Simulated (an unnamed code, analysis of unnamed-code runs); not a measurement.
## Vibrations at H_i in AlH3 (R-3c)

Aim: the vibrational modes that H_i brings to AlH3 (R-3c) at charge +1. Model: a cell of 64 host atoms with 1 H put in, relaxed beforehand.

Method: plane-wave PAW DFT, r2SCAN; finite-displacement force constants among the atoms nearest to a defect, the others at rest; PAW set soft_1, in the unnamed code.

## (1) The starting structure

The cell holds 65 atoms: 16 Al and 49 H. Cell: a = 9.361 Å, b = 9.361 Å, c = 9.361 Å, α = 56.5°, β = 56.5°, γ = 56.5°. It derives from AlH3 (space group R-3c). Nearest the centre at fractional (0.091, 0.091, 0.091): H65 at 1.32 Å, H22 at 1.66 Å, H36 at 1.76 Å, H15 at 1.82 Å, H16 at 1.82 Å, H37 at 1.83 Å, H19 at 1.88 Å, Al2 at 2.15 Å. The cell carries charge +1.

The cell's shortest repeat is 8.9 Å.

## (2) Vibrational modes, charge +1

Forces under small displacements give the force constants. A mode that lives on the defect needs only the atoms around it, at up to six displacements each.

The 7 atoms nearest to the defect's starting centre are displaced in turn, the others stay at rest.

Contents of phon.qp1/input.yaml:

```yaml
crystal:
  lattice:
    - [4.43078852, 2.55811698, 7.83939977]
    - [-4.43078852, 2.55811698, 7.83939977]
    - [0.0, -5.11623385, 7.8393998]
  atoms:
    - { symbol: Al, position: [0.25009620658, 0.25159131831, 0.24789367162] }
    - { symbol: Al, position: [-0.00047960356, 0.00110662939, -0.00264741024] }
    - { symbol: H, position: [0.19072755867, 0.37431423935, 0.05773709244] }
    - { symbol: H, position: [0.3665414166, 0.05583048288, 0.19325933991] }
    - { symbol: H, position: [0.44706101608, 0.30290864986, 0.11677274985] }
    - { symbol: H, position: [0.12406998423, 0.44409583103, 0.30495338602] }
    - { symbol: H, position: [0.30803522236, 0.12655915404, 0.43874598402] }
    - { symbol: H, position: [0.05332951842, 0.19202049612, 0.38158699677] }
    - { symbol: Al, position: [0.25021766463, 0.25144840778, 0.7471044134] }
    - { symbol: Al, position: [-0.02461488515, 0.01447832338, 0.53223755273] }
    - { symbol: H, position: [0.19236944992, 0.37773214282, 0.55412849362] }
    - { symbol: H, position: [0.3750791314, 0.06015888079, 0.6880530418] }
    - { symbol: H, position: [0.44219474829, 0.31027928122, 0.62094382505] }
    - { symbol: H, position: [0.12476528998, 0.44245844796, 0.80655471639] }
    - { symbol: H, position: [0.30895507095, 0.1241402067, 0.93934702203] }
    - { symbol: H, position: [0.05884711951, 0.19128054589, 0.87468585433] }
    - { symbol: Al, position: [0.27422370636, 0.71690538065, 0.23445290832] }
    - { symbol: Al, position: [-0.00061761343, 0.50191979175, -0.00243212483] }
    - { symbol: H, position: [0.19643135103, 0.86732789056, 0.0567554904] }
    - { symbol: H, position: [0.38771185187, 0.52596671068, 0.1964375624] }
    - { symbol: H, position: [0.43897333687, 0.80801976915, 0.12267639644] }
    - { symbol: H, position: [0.16702117044, 0.98701268637, 0.25968349735] }
    - { symbol: H, position: [0.30846609868, 0.6345016604, 0.43072408514] }
    - { symbol: H, position: [0.06536121114, 0.69493458314, 0.36778129613] }
    - { symbol: Al, position: [0.2498666464, 0.75068752828, 0.74872499135] }
    - { symbol: Al, position: [-0.00023924585, 0.50028462792, 0.49829218179] }
    - { symbol: H, position: [0.18425198003, 0.88116402381, 0.55415185463] }
    - { symbol: H, position: [0.36972373489, 0.56203159312, 0.68722473802] }
    - { symbol: H, position: [0.44058863676, 0.80884487806, 0.62247328011] }
    - { symbol: H, position: [0.12548173034, 0.94412046523, 0.80484630605] }
    - { symbol: H, position: [0.30912996727, 0.62243990661, 0.9412519693] }
    - { symbol: H, position: [0.05722733067, 0.69490486706, 0.87129548181] }
    - { symbol: Al, position: [0.74846765, 0.25388831074, 0.24581532145] }
    - { symbol: Al, position: [0.50122032674, 0.00321577926, -0.00495706874] }
    - { symbol: H, position: [0.69719442701, 0.37363154238, 0.05025336415] }
    - { symbol: H, position: [0.88302782352, 0.0556491651, 0.19316029871] }
    - { symbol: H, position: [0.94064722739, 0.30963010109, 0.12495786681] }
    - { symbol: H, position: [0.62415875132, 0.44527691558, 0.30397634263] }
    - { symbol: H, position: [0.81077483077, 0.1262137877, 0.44093638653] }
    - { symbol: H, position: [0.56002434267, 0.19296282818, 0.37006400904] }
    - { symbol: Al, position: [0.74330805158, 0.25810205163, 0.7542964087] }
    - { symbol: Al, position: [0.50018711841, 0.00075531095, 0.49745120382] }
    - { symbol: H, position: [0.69310407824, 0.3721221928, 0.55800706219] }
    - { symbol: H, position: [0.86185563456, 0.05261606079, 0.7231022784] }
    - { symbol: H, position: [0.94048342613, 0.30774156466, 0.62656600469] }
    - { symbol: H, position: [0.62481559868, 0.45515062097, 0.79384648265] }
    - { symbol: H, position: [0.8025298887, 0.13221267296, 0.94610383005] }
    - { symbol: H, position: [0.5524023805, 0.19880094239, 0.87536497231] }
    - { symbol: Al, position: [0.74943873829, 0.751555101, 0.24822816556] }
    - { symbol: Al, position: [0.50627103126, 0.49468913581, -0.00902823316] }
    - { symbol: H, position: [0.68969172544, 0.87893842488, 0.05596411058] }
    - { symbol: H, position: [0.87453211839, 0.56096721638, 0.18888273166] }
    - { symbol: H, position: [0.94164354409, 0.81023588134, 0.1223551493] }
    - { symbol: H, position: [0.62484536948, 0.94347868573, 0.3054797379] }
    - { symbol: H, position: [0.80901678792, 0.62658467401, 0.44014214953] }
    - { symbol: H, position: [0.55774756348, 0.69295754392, 0.3736399989] }
    - { symbol: Al, position: [0.74861685929, 0.75145979261, 0.74807493132] }
    - { symbol: Al, position: [0.50097460702, 0.500982774, 0.49750488248] }
    - { symbol: H, position: [0.69180677119, 0.87531759301, 0.55610433095] }
    - { symbol: H, position: [0.87990703418, 0.56173984415, 0.68694818903] }
    - { symbol: H, position: [0.9410580973, 0.81828140532, 0.61463331956] }
    - { symbol: H, position: [0.62545018278, 0.94509069979, 0.80368326309] }
    - { symbol: H, position: [0.80737444157, 0.628024263, 0.93880806273] }
    - { symbol: H, position: [0.55651793781, 0.6909559128, 0.87690878149] }
    - { symbol: H, position: [0.08277167141, -0.01112337757, 0.26194557731] }
  host:
    repeats: [2, 2, 2]
    atoms:
      - { symbol: Al, position: [0.5, 0.5, 0.5] }
      - { symbol: Al, position: [0.0, 0.0, 0.0] }
      # ... 6 more atoms of the perfect host
total_charge: 1
basis:
  ecutwfc: 500
  xc_grid: 2
hamiltonian:
  xc: r2scan
  pseudopotentials: { kind: paw, paw: { folder: soft_1 } }
kpoints:
  mp_grid: { grid: [1, 1, 1] }
scf:
  occupations: { method: fermi_dirac, width: 0.01 }
  max_iter: 100
output: {}
checkpoint:
  read: "../qp1.relax_smeared.run"
  write: "../phon.qp1.run"
  compress: false
  write_wavefunctions: false
  write_every: 100000
phonons:
  supercell: [1, 1, 1]
  displaced_sites: [14, 15, 18, 21, 35, 36, 64]
```

On the command line:

```console
$ dft run input.yaml --threads 4 --pin off --max-ram 7536MiB --backend cpu --events-out ev --progress --plain --runs-dir out
```

Numbers of over 12 decimals in the logs are rounded to 6 here.

Output:

```text
[... repeated set-up lines and file paths are left out, and long positions are rounded to six places ...]
Warning: basis.xc_grid 2: finite-displacement phonons take 5 at the least, and a number is run as typed, so the frequencies can be off [figures from the program's tests cut]
Engine: dft, aarch64-unknown-linux-gnu
Pseudopotentials: kind: paw
Pseudopotential: Al, paw, valence charge 3, recommended cutoff 500 eV (meta_gga), soft_1/Al.paw
Pseudopotential: H, paw, valence charge 1, recommended cutoff 500 eV (meta_gga), soft_1/H.paw
Functional definition: r2SCAN
  parameter k0 = 0.174
  parameter k1 = 0.065
  parameter a1 = 4.9479
  exchange = r2scan_x(k0 = k0, k1 = k1, a1 = a1)
  correlation = r2scan_c
Crystal: 65 atoms, lattice volume = 533.133 Å³
Basis set: ecut = 500 eV, 13517 PW (Γ), exchange–correlation on 144×144×144 points (8 copies of the dense FFT grid, shifted against one another)
Bands: 113, of which v1, the nominal top of the filled ones, is band 48 counted from 1 (47 counted from 0)
Symmetry: 1 space group operations
k-points: 1
Non-local potential: Al, projectors of the file, l = 0: 2, l = 1: 2, l = 2: 1
Non-local potential: H, projectors of the file, l = 0: 2, l = 1: 1
PAW form: soft (Blöchl's): semilocal exchange-correlation on the pseudo side does not see the compensation charge
PAW frozen core: Al, regenerated for the run's functional (the file was generated under x = pbe(κ = 0.804, μ = 0.219515), c = pbe(β = 0.066725))
PAW one-centre angular grid: Al, 302 points (default); XC on 160 Gauss nodes
PAW one-centre angular grid: H, 302 points (default); XC on 160 Gauss nodes
Initial density: read from a saved state, or passed on in memory by an earlier SCF of this step, an earlier step, the calling program or the single point that the run made first
Initial wavefunctions: those read from a saved state, or passed on in memory by an earlier step or the calling program
Functional: x = r2scan, c = r2scan; τ floored in thin density (d = 2e-4 eV/Å³)
iter 1 solved again at ethr=1.00e-12 eV; its pass at ethr=3.10e-3 eV (dr2=5.09e-10 eV) is discarded
SCF iter   1: F=—  HF=-9433.335690 eV  |F-HF|=—  |Δ(HF+E_count)|=         —  Δρ=3.80e-7  dr2=5.05e-10  dr2_τ=2.89e-11  ethr=1.00e-12  ⟨swp⟩=1.0  Hψ=314  notcnv=0
preconditioner: auto → Resta (q_TF=auto, 2.050 Å⁻¹)  ε∞=2.7  [insulator: Δε(μ)=2.996 eV  Ē_g=12.191 eV  σ=0.010 eV  W_gap=1.00  n_scr=70 (ndim 8)  ℏωp=15.8 eV  f_vac=0.000  D(μ)=0.00/eV (n_scr^D=0)  ε∞_Penn≈2.7]
SCF iter   2: F=—  HF=-9433.335690 eV  |F-HF|=—  |Δ(HF+E_count)|=  4.67e-10  Δρ=2.25e-7  dr2=1.87e-10  dr2_τ=1.71e-11  ethr=1.00e-12  ⟨swp⟩=1.0  Hψ=113  notcnv=0
SCF iter   3: F=-9433.335690 eV  HF=-9433.335690 eV  |F-HF|=5.64e-11  |Δ(HF+E_count)|=  2.86e-10  Δρ=2.09e-8  dr2=3.69e-12  dr2_τ=2.14e-11  ethr=1.00e-12  ⟨swp⟩=2.0  Hψ=326  notcnv=0
SCF 1 converged in 3 iterations: F = -9433.335690 eV  dr2 = 3.69e-12
[...]
SCF 2 converged in 2 iterations: F = -9433.335690 eV  dr2 = 8.72e-13
[...]
SCF 3 converged in 6 iterations: F = -9433.335681 eV  dr2 = 2.79e-13
[...]
SCF 4 converged in 4 iterations: F = -9433.335678 eV  dr2 = 1.21e-13
[...]
SCF 5 converged in 6 iterations: F = -9433.335659 eV  dr2 = 4.33e-13
[...]
SCF 6 converged in 4 iterations: F = -9433.335671 eV  dr2 = 1.16e-13
[...]
SCF 7 converged in 6 iterations: F = -9433.335674 eV  dr2 = 3.16e-13
[...]
SCF 8 converged in 4 iterations: F = -9433.335672 eV  dr2 = 1.09e-13
[...]
SCF 9 converged in 6 iterations: F = -9433.335663 eV  dr2 = 3.58e-13
[...]
SCF 10 converged in 4 iterations: F = -9433.335661 eV  dr2 = 1.23e-13
[...]
SCF 11 converged in 5 iterations: F = -9433.335679 eV  dr2 = 4.20e-12
[...]
SCF 12 converged in 4 iterations: F = -9433.335679 eV  dr2 = 1.19e-13
[...]
SCF 13 converged in 6 iterations: F = -9433.335629 eV  dr2 = 4.18e-13
[...]
SCF 14 converged in 4 iterations: F = -9433.335621 eV  dr2 = 1.62e-13
[...]
SCF 40 converged in 4 iterations: F = -9433.335678 eV  dr2 = 9.97e-14
[...]
SCF 41 converged in 6 iterations: F = -9433.335662 eV  dr2 = 4.14e-13
[...]
SCF 42 converged in 4 iterations: F = -9433.335668 eV  dr2 = 1.02e-13
[...]
SCF 43 converged in 6 iterations: F = -9433.335671 eV  dr2 = 3.29e-13
[...]
SCF 44 converged in 4 iterations: F = -9433.335675 eV  dr2 = 1.20e-13
SCF converged after 2 iterations
Free energy (F): -9433.335690 eV
Harris-Foulkes:  -9433.335690 eV  (|F-HF|=7.28e-12)
Internal energy: -9433.335690 eV  (E = F + TS)
E sigma→0 (E₀):  -9433.335690 eV
Fermi energy:    2.448638 eV
--- Per-component energies (eV) ---
  E_band       = -225.741353
  E_kinetic    = 1070.932328
  E_local      = -679.662318  (includes V_loc(G=0)·N_el)
  E_nonlocal   = 164.032463
  E_hartree    = 194.747130
  E_xc         = -1010.522359
  E_vxc        = -1124.117630  (∫ρ·V_xc dr)
  E_paw        = -7627.293081  (= ΣΔE_a)
  E_vpaw       = -92.253585  (= ΣTr[D̂ρ^β])
  E_aug_tail   = -0.004201  (compensation charges beyond the density's cutoff)
  E_vtau       = 45.837330  (kinetic-family band-sum trace: ∫τ·v_τ [+ j·A + Jᵃ·Aᵃ] dr)
  E_ewald      = -1544.603923
  E_core_change = -0.961729  (= ΣΔE_core)
  E_smearing   = -0.000000  (= −TS)
  E_closure    = 0.000000  (closes the sum)
  E_deformation_potential = 10.318794  (in the stress; not in F)
  Σ components = -9433.335690   (vs F -9433.335690, Δ=0.00e0)
--- Forces (eV/Å), atoms counted from 1 ---
  atom   1  Al    -0.00071461     0.00316993     0.00461352
  atom   2  Al    -0.00155616     0.00151140    -0.00294317
  [... 6 atoms left out ...]
  atom   9  Al    -0.00115552     0.00243655    -0.00444837
  [... 5 atoms left out ...]
  atom  15  H      0.00346957    -0.00156515     0.00164337
  atom  16  H      0.00058919    -0.00241642     0.00027205
  [... 2 atoms left out ...]
  atom  19  H      0.00083877    -0.00113279     0.00337740
  [... 2 atoms left out ...]
  atom  22  H     -0.00144413    -0.00324676    -0.00040733
  [... 10 atoms left out ...]
  atom  33  Al    -0.00381460     0.00496244    -0.00625489
  [... 2 atoms left out ...]
  atom  36  H      0.00183456    -0.00026424     0.00237869
  atom  37  H      0.00026485    -0.00111410    -0.00090199
  [... 27 atoms left out ...]
  atom  65  H      0.00038809     0.00000949     0.00168735
  max |Σ_I F_I| component: 5.49e-5 eV/Å
--- Band table (eV) ---
  k-point 0: bands = ["-8.1858", "-6.8312", "-5.9511", "-5.6776", [... 105 left out ...] "13.1783", "13.2482", "13.6087", "13.7433"]
--- Phonons: 42 displaced members + reference (amplitude 0.0025 Å, Σ member SCF iterations 207) ---
  symmetry images taken by strict's conditions (phonons.symmetry_images: auto; settled by no image being taken that strict refuses)
  force constants formed among 7 of 65 sites (H 14, H 15, H 18, H 21, H 35, H 36, H 64); the other 58 at rest. The modes move the named sites alone.
  the frequencies, the zero-point energy and the sums are of the block with the acoustic sum rule laid on its rows. Row sums over every site: 5.5e-4 eV/Å² at the most
  transpose residual: 3.3e-4 eV/Å²
  largest component of a force at the reference: 3.5e-3 eV/Å on a named site, 6.3e-3 eV/Å on a site at rest
  frequencies among the named sites at Γ of the cell (cm⁻¹): 389.94 438.60 532.00 611.26 676.29 708.63 725.86 738.25 812.17 895.83 901.38 944.77 969.14 991.59 1004.28 1573.85 1635.39 1738.32 1772.89 1826.61 3983.88
  unstable modes among the named sites: 0
  frequencies as built, with no sum rule (cm⁻¹): 389.95 438.44 531.95 611.19 676.28 708.61 725.84 738.24 812.16 895.83 901.38 944.76 969.12 991.58 1004.25 1573.86 1635.38 1738.32 1772.89 1826.61 3983.88
  zero-point energy: 1.479809 eV/cell   skipped modes (ω ≤ 0): 0
  not written: the harmonic force-constant file, the file of eigenvectors (these modes' are written with the force constants), the density of states and the dispersion, which are of every site
```

It took 4 min on 4 threads of Arm Neoverse V1, shared host; peak memory 0.83 GiB; 9.7 min of CPU time.

Frequencies (cm⁻¹): 390, 439, 532, 611, 676, 709, 726, 738, 812, 896, 901, 945, 969, 992, 1004, 1574, 1635, 1738, 1773, 1827, 3984.

The highest modes, neighbours within 0.3 cm⁻¹ together, with the atoms that hold the largest share of the mass-weighted motion:

| mode (cm⁻¹) | modes | mostly on | share |
| --- | --- | --- | --- |
| 3984 | 1 | 2 H atoms | 1.00 |
| 1827 | 1 | 4 H atoms | 0.99 |
| 1773 | 1 | 5 H atoms | 1.00 |
| 1738 | 1 | 3 H atoms | 0.98 |
| 1635 | 1 | 3 H atoms | 1.00 |
| 1574 | 1 | 4 H atoms | 0.99 |
| 1004 | 1 | 4 H atoms | 0.99 |
| 992 | 1 | 5 H atoms | 1.00 |
| 969 | 1 | 3 H atoms | 0.95 |
| 945 | 1 | 4 H atoms | 0.98 |
| 901 | 1 | 5 H atoms | 0.97 |
| 896 | 1 | 5 H atoms | 0.99 |

Displacements in the mode at 3984 cm⁻¹, the longest set to 1:

| atom | x | y | z |
| --- | --- | --- | --- |
| H65 | 0.50 | 0.28 | 0.82 |
| H22 | -0.49 | -0.30 | -0.82 |

## (3) Outcome

```json
{
 "atoms displaced": "7",
 "highest modes": "3984, 1827, 1773, 1738 cm⁻¹",
 "highest mode lies on": "2 H atoms, share 1.00"
}
```

What this shows: The highest mode among the displaced atoms lies at 3984 cm⁻¹, with a share of 1.00 on 2 H atoms. More than 3 % above the host's highest zone-centre mode (2039 cm⁻¹, from a linear-response run of the host's unit cell, which may be at another functional or a lower cutoff, so it is good to some per cent) lie 3984 cm⁻¹ (2 H atoms). A mode above the host's spectrum can't spread into the crystal, and holding atoms can only lower the highest mode, so that one is local unless the host has higher modes off the zone centre. In the relaxed cell the nearest neighbours of H65 are H22 at 0.77 Å, H36 at 1.97 Å and H19 at 2.22 Å. The highest mode is shared by several hydrogen atoms, so no shift for one replaced atom is given for it. Limits: harmonic modes at zero temperature, the far atoms held, one cell of 65 atoms sampled at the zone centre, and r2SCAN's own bond lengths, which move frequencies by a few per cent. The run warns that the grid of the exchange–correlation energy is coarse for finite displacements.

[Logs are printed without paths, hosts, clocks, repeated set-up lines and the standing remarks that a program may print on its own settings, such as how far it seeks lower states.]

[Hosts, paths, dates, database ids (printed as entryN), source tags and the programs' standing remarks are cut or masked in the printed files.]

[For some hosts the program warned that the k-mesh of the response run may be too coarse for force constants and the static dielectric constant; such warnings are not shown here.]
